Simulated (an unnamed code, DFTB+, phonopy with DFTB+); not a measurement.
## AgI (Fm-3m): cheap methods against DFT phonons

Wanted: phonons of AgI (Fm-3m) from tight binding beside DFT, with their cost.

Main program and level: unnamed code; DFT LDA, scalar-relativistic, plane waves, PAW (first level).

**1. Set-up**

The structure is cubic, space group Fm-3m (No. 225). The conventional cell has a = 6.169 Å, b = 6.169 Å, c = 6.169 Å, α = 90.00°, β = 90.00°, γ = 90.00°. Nearest to Ag lie 6 I at 3.08 Å. I has 6 Ag at 3.08 Å nearest. Farther neighbours and most contacts between anions are not listed.

**2. A first look**

A cheap run with smearing and empty bands tells whether the crystal has a gap, which sets the smearing width and the k meshes later on.

The input, input.yaml:

```yaml
crystal:
  lattice:
    - [-3.0845, 0.0, 3.0845]
    - [0.0, 3.0845, 3.0845]
    - [-3.0845, 3.0845, 0.0]
  atoms:
    - { symbol: Ag, position: [0.0, 0.0, 0.0] }
    - { symbol: I, position: [0.5, 0.5, 0.5] }
kpoints:
  mp_grid: { grid: [6, 6, 6] }
hamiltonian:
  xc: lda
scf:
  occupations: { method: gaussian, width: 0.1 }
output:
  forces: true
  stress: true
  eigenvalues: true
```

Started as:

```bash
dft run input.yaml --threads 2 --pin off --max-ram 5120MiB --backend cpu --events-out ev --progress --plain --runs-dir out
```

Numbers of over 12 decimals in the logs are rounded to 6 here.

The program printed:

```text
Engine: dft, x86_64-unknown-linux-gnu
Pseudopotentials: kind: paw
Pseudopotential: Ag, paw, valence charge 19, recommended cutoff 420 eV (normal), Ag.paw
Pseudopotential: I, paw, valence charge 17, recommended cutoff 420 eV (normal), I.paw
Functional definition: SPW92
  exchange = slater_x
  correlation = pw_c
Crystal: 2 atoms, lattice volume = 58.693 Å³
Basis set: ecut = 420 eV, 1139 PW (Γ)
Bands: 22, of which v1, the nominal top of the filled ones, is band 18 counted from 1 (17 counted from 0)
Symmetry: 48 space group operations
Space group: Fm-3m (ITA 225), of the structure as read, at distance tolerance 3.9e-5 Å
k-points: 16 of 216
Non-local potential: Ag, projectors of the file, l = 0: 3, l = 1: 2, l = 2: 2, l = 3: 1
Non-local potential: I, projectors of the file, l = 0: 2, l = 1: 2, l = 2: 2, l = 3: 2
PAW form: soft (Blöchl's): semilocal exchange-correlation on the pseudo side does not see the compensation charge
[...]
E_ewald      = -4299.735297
  E_core_change = 1.506023  (= ΣΔE_core)
  E_smearing   = -0.000003  (= −TS)
  E_closure    = 0.000000  (closes the sum)
  Σ components = -14814.094727   (vs F -14814.094727, Δ=0.00e0)
--- Forces (eV/Å), atoms counted from 1 ---
  atom   1  Ag     0.00000000     0.00000000    -0.00000000
  atom   2  I     -0.00000000    -0.00000000    -0.00000000
  max |Σ_I F_I| component: 6.55e-29 eV/Å
--- Stress (GPa, compression-positive) ---
       -5.187844       0.000000      -0.000000
        0.000000      -5.187844       0.000000
        0.000000       0.000000      -5.187844
  P = ⅓ Tr σ = -5.1878 GPa (-51.878 kbar)
--- Band table (eV; the first three rows and the last of 16) ---
  k-point 0: bands = [... 14 lower, 5.3900, 7.2155, 7.2155, 7.2155, 9.2051, 16.6805, 16.6805, 16.6805]
  k-point 1: bands = [... 14 lower, 5.4354, 6.2193, 7.5889, 7.5889, 10.5454, 15.0827, 15.8396, 15.8396]
  k-point 2: bands = [... 14 lower, 5.5377, 5.8998, 8.2036, 8.2036, 11.7141, 14.1190, 14.3768, 14.3768]
  k-point 15: bands = [... 14 lower, 5.7314, 5.8446, 6.1044, 6.5278, 10.5986, 14.6770, 15.3446, 16.3092]
[key lines of the parts left out:]
SCF converged after 6 iterations
Free energy (F): -14814.094727 eV
Fermi energy:    8.760908 eV
```

Wall time 0.53 s (2 threads of Intel Xeon Platinum 8488C (Sapphire Rapids), shared host); peak memory 0.37 GiB.

Worked out from the results:

- pressure: -5.188 GPa
- volume per atom: 29.35 Å³
- gap on the k-mesh: 0.5166 eV

A gap of 0.52 eV opens on this mesh, so the crystal is taken as an insulator; the start stands at -5.2 GPa.

**3. Relaxing the cell and atoms**

Harmonic phonons need atoms free of forces, and the cell at zero pressure is wanted, so the reference level first brings cell and atoms to rest.

input.yaml, the sections that differ from step 2:

```yaml
kpoints:
  mp_grid: { grid: [10, 10, 10] }
scf:
  occupations: { method: gaussian, width: 0.02 }
output:
  forces: true
  stress: true
  eigenvalues: true
  write_density: true
  write_potential: true
  elf: true
  volumetric_format: npy
relax:
  adjacent_minimum: "off"
  f_tol: 0.005
  max_steps: 80
  cell: { stress_tol: 0.05 }
# crystal, hamiltonian: as in step 2
```

The program printed:

```text
[...]
Crystal: 2 atoms, lattice volume = 58.693 Å³
Basis set: ecut = 420 eV, 1139 PW (Γ)
Bands: 22, of which v1, the nominal top of the filled ones, is band 18 counted from 1 (17 counted from 0)
Symmetry: 48 space group operations
[...]
k-points: 47 of 1000
[...]
SCF iter   1: F=—  HF=-14814.107872 eV  |F-HF|=—  |Δ(HF+E_count)|=         —  Δρ=8.28e-3  dr2=3.14e-2  ethr=1.77e-3  ⟨swp⟩=6.1  Hψ=4935  notcnv=0
[...]
SCF iter   6: F=-14814.097886 eV  HF=-14814.097886 eV  |F-HF|=2.26e-8  |Δ(HF+E_count)|=   9.34e-8  Δρ=7.90e-6  dr2=3.18e-8  ethr=2.78e-10  ⟨swp⟩=10.8  Hψ=7332  notcnv=0
SCF 1 converged in 6 iterations: F = -14814.097886 eV  dr2 = 3.18e-8
[...]
relax step   1: F+E_penalty+E_count = -14814.09788572 eV  Δ(F+E_penalty+E_count) = +0.000e0 eV  max|allowed force component| = 2.817e-29 eV/Å  Δτ_max = 0.0000 Å  P = -5.224 GPa  Ω = 58.693 Å³  (6 SCF iters, dr2 threshold 1.00e-7 eV, accepted)
[...]
relax step   2: F+E_penalty+E_count = -14814.23476812 eV  Δ(F+E_penalty+E_count) = -1.369e-1 eV  max|allowed force component| = 9.309e-29 eV/Å  Δτ_max = 0.0000 Å  P = +1.112 GPa  Ω = 50.371 Å³  energy of the carried Pulay correction = +1.607e-3 eV  (6 SCF iters, dr2 threshold 2.00e-7 eV, accepted)
[...]
relax step   4: F+E_penalty+E_count = -14814.23783698 eV  Δ(F+E_penalty+E_count) = -4.135e-4 eV  max|allowed force component| = 1.841e-30 eV/Å  Δτ_max = 0.0000 Å  P = -0.014 GPa  Ω = 51.345 Å³  energy of the carried Pulay correction = +1.407e-3 eV  (3 SCF iters, dr2 threshold 2.00e-7 eV, accepted)
[...]
relax step   5: F+E_penalty+E_count = -14814.23635291 eV  Δ(F+E_penalty+E_count) = +1.484e-3 eV  max|allowed force component| = 1.256e-29 eV/Å  Δτ_max = 0.0000 Å  P = -0.017 GPa  Ω = 51.345 Å³  stress off target by 1.75e-2 GPa  SCF on the basis re-selected at this cell (its energy is not comparable with the rows above)  (6 SCF iters)
basis re-selected at this cell: Δ(F+E_penalty+E_count) = +1.484e-3 eV, ΔP = -0.004 GPa vs the last step (what re-selecting the basis moved, of the pressure what is left beyond the Pulay correction that the steps carried, after the strain that the cell walked since its last selection, with what the two solves' SCF thresholds leave and, on support functions, any second-order correction that the steps lacked; it is no m [...]
SCF converged after 6 iterations
Free energy (F): -14814.236353 eV
[...]
Internal energy: -14814.236353 eV  (E = F + TS)
E sigma→0 (E₀):  -14814.236353 eV
Fermi energy:    11.019501 eV
[...]
--- Stress (GPa, compression-positive) ---
       -0.017477       0.000000      -0.000000
        0.000000      -0.017477       0.000000
       -0.000000       0.000000      -0.017477
  P = ⅓ Tr σ = -0.0175 GPa (-0.175 kbar)
--- Band table (eV; the first three rows and the last of 47) ---
  k-point 0: bands = [... 14 lower, 7.1942, 9.2813, 9.2813, 9.2813, 11.8258, 19.0543, 19.0543, 19.0543]
  k-point 1: bands = [... 14 lower, 7.2157, 8.7019, 9.4802, 9.4802, 12.5185, 18.0488, 18.8392, 18.8392]
  k-point 2: bands = [... 14 lower, 7.2843, 8.0294, 9.9263, 9.9263, 13.6042, 17.1255, 17.8795, 17.8795]
  k-point 46: bands = [... 14 lower, 7.7270, 7.8132, 7.9519, 8.4874, 13.5807, 17.2412, 17.2534, 18.4832]
--- Relaxed structure (4 steps of the walk, 4 accepted, 1 SCFs on fresh bases) ---
  F+E_penalty+E_count = -14814.23635291 eV   max|allowed force component| = 1.256e-29 eV/Å   (the final SCF, on the basis selected at the relaxed cell)
  cell:  # Å, volume = 51.3451 Å³
    - [-2.950007, 0, 2.950007]
    - [0, 2.950007, 2.950007]
    - [-2.950007, 2.950007, 0]
  atoms:
    - { symbol: Ag, position: [0, 0, 0] }
    - { symbol: I, position: [0.5, 0.5, 0.5] }
```

It took 5.5 s on 2 threads; peak memory 0.45 GiB.

Step by step:

```csv
step,energy less that of the first step (eV),largest force component (eV/Å),pressure (GPa),volume (Å³)
1,0.0000,0.0000,-5.22,58.69
2,-0.1369,0.0000,1.11,50.37
3,-0.1395,0.0000,-0.35,51.66
4,-0.1400,0.0000,-0.01,51.35
5*,-0.1385,0.0000,-0.02,51.35
```

Relaxation steps marked * repeat the geometry before them on a plane-wave basis chosen anew for their cell, so energy and pressure can jump there.

Forces are held to the 48 operations that the run works with; a distortion that breaks them can't arise in this run.

```csv
"conventional cell, symmetrised",before,after,change
a (Å),6.169,5.900,-4.4 %
b (Å),6.169,5.900,-4.4 %
c (Å),6.169,5.900,-4.4 %
volume (Å³/atom),29.35,25.67,-12.5 %
```

Final coordinates:

```xyz
2
Lattice="-2.9500 0.0000 2.9500 0.0000 2.9500 2.9500 -2.9500 2.9500 0.0000" Properties=species:S:1:pos:R:3 pbc="T T T"
Ag    0.0000    0.0000    0.0000
I    -2.9500    2.9500    2.9500
```

Worked out from the results:

* pressure: -0.01748 GPa
* volume per atom: 25.67 Å³
* gap on the k-mesh: 0.1575 eV

**4. Relaxing the cell and atoms**

The search is taken up again from its last cell.

input.yaml, the sections that differ from step 3:

```yaml
crystal:
  lattice:
    - [-2.9500071698, 0.0, 2.9500071698]
    - [0.0, 2.9500071698, 2.9500071698]
    - [-2.9500071698, 2.9500071698, 0.0]
  atoms:
    - { symbol: Ag, position: [0.0, 0.0, 0.0] }
    - { symbol: I, position: [0.5, 0.5, 0.5] }
scf:
  occupations: { method: gaussian, width: 0.01 }
# kpoints, hamiltonian, output, relax: as in step 3
```

The program printed:

```text
[...]
Crystal: 2 atoms, lattice volume = 51.345 Å³
Basis set: ecut = 420 eV, 965 PW (Γ)
Bands: 22, of which v1, the nominal top of the filled ones, is band 18 counted from 1 (17 counted from 0)
Symmetry: 48 space group operations
[...]
k-points: 47 of 1000
[...]
SCF iter   1: F=—  HF=-14814.245964 eV  |F-HF|=—  |Δ(HF+E_count)|=         —  Δρ=8.67e-3  dr2=2.89e-2  ethr=1.77e-3  ⟨swp⟩=6.3  Hψ=4994  notcnv=0
[...]
SCF iter   6: F=-14814.236353 eV  HF=-14814.236353 eV  |F-HF|=4.56e-8  |Δ(HF+E_count)|=   1.44e-8  Δρ=8.63e-6  dr2=5.08e-8  ethr=2.78e-10  ⟨swp⟩=10.7  Hψ=7316  notcnv=0
SCF 1 converged in 6 iterations: F = -14814.236353 eV  dr2 = 5.08e-8
[...]
relax step   1: F+E_penalty+E_count = -14814.23635288 eV  Δ(F+E_penalty+E_count) = +0.000e0 eV  max|allowed force component| = 3.862e-29 eV/Å  Δτ_max = 0.0000 Å  P = -0.018 GPa  Ω = 51.345 Å³  (6 SCF iters, dr2 threshold 1.00e-7 eV, accepted)
[...]
SCF 2 converged in 5 iterations: F = -14814.236353 eV  dr2 = 9.51e-13
relax step   2: F+E_penalty+E_count = -14814.23635291 eV  Δ(F+E_penalty+E_count) = -2.931e-8 eV  max|allowed force component| = 2.998e-29 eV/Å  Δτ_max = 0.0000 Å  P = -0.017 GPa  Ω = 51.345 Å³  stress off target by 1.75e-2 GPa  SCF on the basis re-selected at this cell (its energy is not comparable with the rows above)  (5 SCF iters)
basis re-selected at this cell: Δ(F+E_penalty+E_count) = -2.931e-8 eV, ΔP = +0.000 GPa vs the last step (what re-selecting the basis moved, of the pressure what is left beyond the Pulay correction that the steps carried, after the strain that the cell walked since its last selection, with what the two solves' SCF thresholds leave and, on support functions, any second-order correction that the steps lacked; it is no m [...]
SCF converged after 5 iterations
Free energy (F): -14814.236353 eV
[...]
Internal energy: -14814.236353 eV  (E = F + TS)
E sigma→0 (E₀):  -14814.236353 eV
Fermi energy:    11.018601 eV
[...]
--- Stress (GPa, compression-positive) ---
       -0.017477       0.000000       0.000000
        0.000000      -0.017477       0.000000
       -0.000000       0.000000      -0.017477
  P = ⅓ Tr σ = -0.0175 GPa (-0.175 kbar)
--- Band table (eV; the first three rows and the last of 47) ---
  k-point 0: bands = [... 14 lower, 7.1942, 9.2813, 9.2813, 9.2813, 11.8258, 19.0543, 19.0543, 19.0543]
  k-point 1: bands = [... 14 lower, 7.2157, 8.7019, 9.4802, 9.4802, 12.5185, 18.0488, 18.8392, 18.8392]
  k-point 2: bands = [... 14 lower, 7.2843, 8.0294, 9.9263, 9.9263, 13.6042, 17.1255, 17.8795, 17.8795]
  k-point 46: bands = [... 14 lower, 7.7270, 7.8132, 7.9519, 8.4874, 13.5807, 17.2412, 17.2534, 18.4832]
--- Relaxed structure (1 steps of the walk, 1 accepted, 1 SCFs on fresh bases) ---
[...]
cell:  # Å, volume = 51.3451 Å³
    - [-2.9500071698, 0.0, 2.9500071698]
    - [0.0, 2.9500071698, 2.9500071698]
    - [-2.9500071698, 2.9500071698, 0.0]
  atoms:
    - { symbol: Ag, position: [0.0, 0.0, 0.0] }
    - { symbol: I, position: [0.5, 0.5, 0.5] }
```

The job ended after 2.2 s (2 threads; peak memory 0.44 GiB).

Little changed from the start: no atom moved by 0.005 Å and no cell edge by 0.1 %.

**5. Tight relaxation**

Linear response wants forces and stress near zero, so the relaxation is tightened. Mesh or smearing change with it, which can move the cell a little.

input.yaml: that of step 4 with these lines changed.

```diff
@@ -9,3 +9,3 @@
 kpoints:
-  mp_grid: { grid: [10, 10, 10] }
+  mp_grid: { grid: [12, 12, 12] }
 hamiltonian:
@@ -24,4 +24,4 @@
   adjacent_minimum: "off"
-  f_tol: 0.005
-  max_steps: 80
-  cell: { stress_tol: 0.05 }
+  f_tol: 0.001
+  max_steps: 60
+  cell: { stress_tol: 0.01 }
```

The program printed:

```text
[...]
Crystal: 2 atoms, lattice volume = 51.345 Å³
Basis set: ecut = 420 eV, 965 PW (Γ)
Bands: 22, of which v1, the nominal top of the filled ones, is band 18 counted from 1 (17 counted from 0)
Symmetry: 48 space group operations
[...]
k-points: 72 of 1728
[...]
SCF iter   1: F=—  HF=-14814.246009 eV  |F-HF|=—  |Δ(HF+E_count)|=         —  Δρ=8.68e-3  dr2=2.89e-2  ethr=1.77e-3  ⟨swp⟩=6.2  Hψ=7636  notcnv=0
[...]
SCF iter   6: F=-14814.236422 eV  HF=-14814.236422 eV  |F-HF|=4.21e-8  |Δ(HF+E_count)|=   1.44e-8  Δρ=8.29e-6  dr2=4.71e-8  ethr=2.78e-10  ⟨swp⟩=10.7  Hψ=11224  notcnv=0
SCF 1 converged in 6 iterations: F = -14814.236422 eV  dr2 = 4.71e-8
[...]
relax step   1: F+E_penalty+E_count = -14814.23642170 eV  Δ(F+E_penalty+E_count) = +0.000e0 eV  max|allowed force component| = 2.399e-29 eV/Å  Δτ_max = 0.0000 Å  P = -0.019 GPa  Ω = 51.345 Å³  (6 SCF iters, dr2 threshold 1.00e-7 eV, accepted)
[...]
relax step   2: F+E_penalty+E_count = -14814.23642813 eV  Δ(F+E_penalty+E_count) = -6.422e-6 eV  max|allowed force component| = 1.236e-29 eV/Å  Δτ_max = 0.0000 Å  P = +0.010 GPa  Ω = 51.318 Å³  energy of the carried Pulay correction = +5.673e-6 eV  (4 SCF iters, dr2 threshold 9.41e-10 eV, accepted)
[...]
relax step   4: F+E_penalty+E_count = -14814.23642186 eV  Δ(F+E_penalty+E_count) = +4.592e-6 eV  max|allowed force component| = 7.599e-29 eV/Å  Δτ_max = 0.0000 Å  P = +0.000 GPa  Ω = 51.327 Å³  stress off target by 1.92e-4 GPa  SCF on the basis re-selected at this cell (its energy is not comparable with the rows above)  (6 SCF iters)
[...]
SCF converged after 6 iterations
Free energy (F): -14814.236422 eV
[...]
Internal energy: -14814.236422 eV  (E = F + TS)
E sigma→0 (E₀):  -14814.236422 eV
Fermi energy:    11.024829 eV
[...]
--- Stress (GPa, compression-positive) ---
        0.000192      -0.000000      -0.000000
       -0.000000       0.000192       0.000000
       -0.000000       0.000000       0.000192
  P = ⅓ Tr σ = 0.0002 GPa (0.002 kbar)
--- Band table (eV; the first three rows and the last of 72) ---
  k-point 0: bands = [... 14 lower, 7.1990, 9.2870, 9.2870, 9.2870, 11.8331, 19.0608, 19.0608, 19.0608]
  k-point 1: bands = [... 14 lower, 7.2131, 8.8497, 9.4289, 9.4289, 12.3472, 18.2460, 18.9357, 18.9357]
  k-point 2: bands = [... 14 lower, 7.2626, 8.1985, 9.7706, 9.7706, 13.2772, 17.3819, 18.2436, 18.2436]
  k-point 71: bands = [... 14 lower, 7.7324, 7.8978, 7.8978, 8.5064, 14.0647, 16.7017, 17.8213, 17.8213]
--- Relaxed structure (3 steps of the walk, 3 accepted, 1 SCFs on fresh bases) ---
[...]
cell:  # Å, volume = 51.3275 Å³
    - [-2.949669, 0, 2.949669]
    - [0, 2.949669, 2.949669]
    - [-2.949669, 2.949669, 0]
  atoms:
    - { symbol: Ag, position: [0, 0, 0] }
    - { symbol: I, position: [0.500000, 0.500000, 0.500000] }
```

Run time: 5.6 s. Hardware: 2 threads; peak memory 0.46 GiB; 11 s of CPU time.

Little changed from the start: no atom moved by 0.005 Å and no cell edge by 0.1 %.

Worked out from the results:

```yaml
pressure: 1.92e-4 GPa
gap_on_the_k_mesh: 0.1566 eV
volume_per_atom: 25.66 Å³
```

The pressure is down to 1.9e-4 GPa, small enough for phonons.

(Part 1 of 3 ends here.)

[Host names and launcher messages were left out of these logs when they were recorded.]

[Logs are printed without paths, hosts, clocks, repeated set-up lines and the standing remarks that a program may print on its own settings, such as how far it seeks lower states.]

[Hosts, paths, dates, database ids (printed as entryN), source tags and the programs' standing remarks are cut or masked in the printed files.]
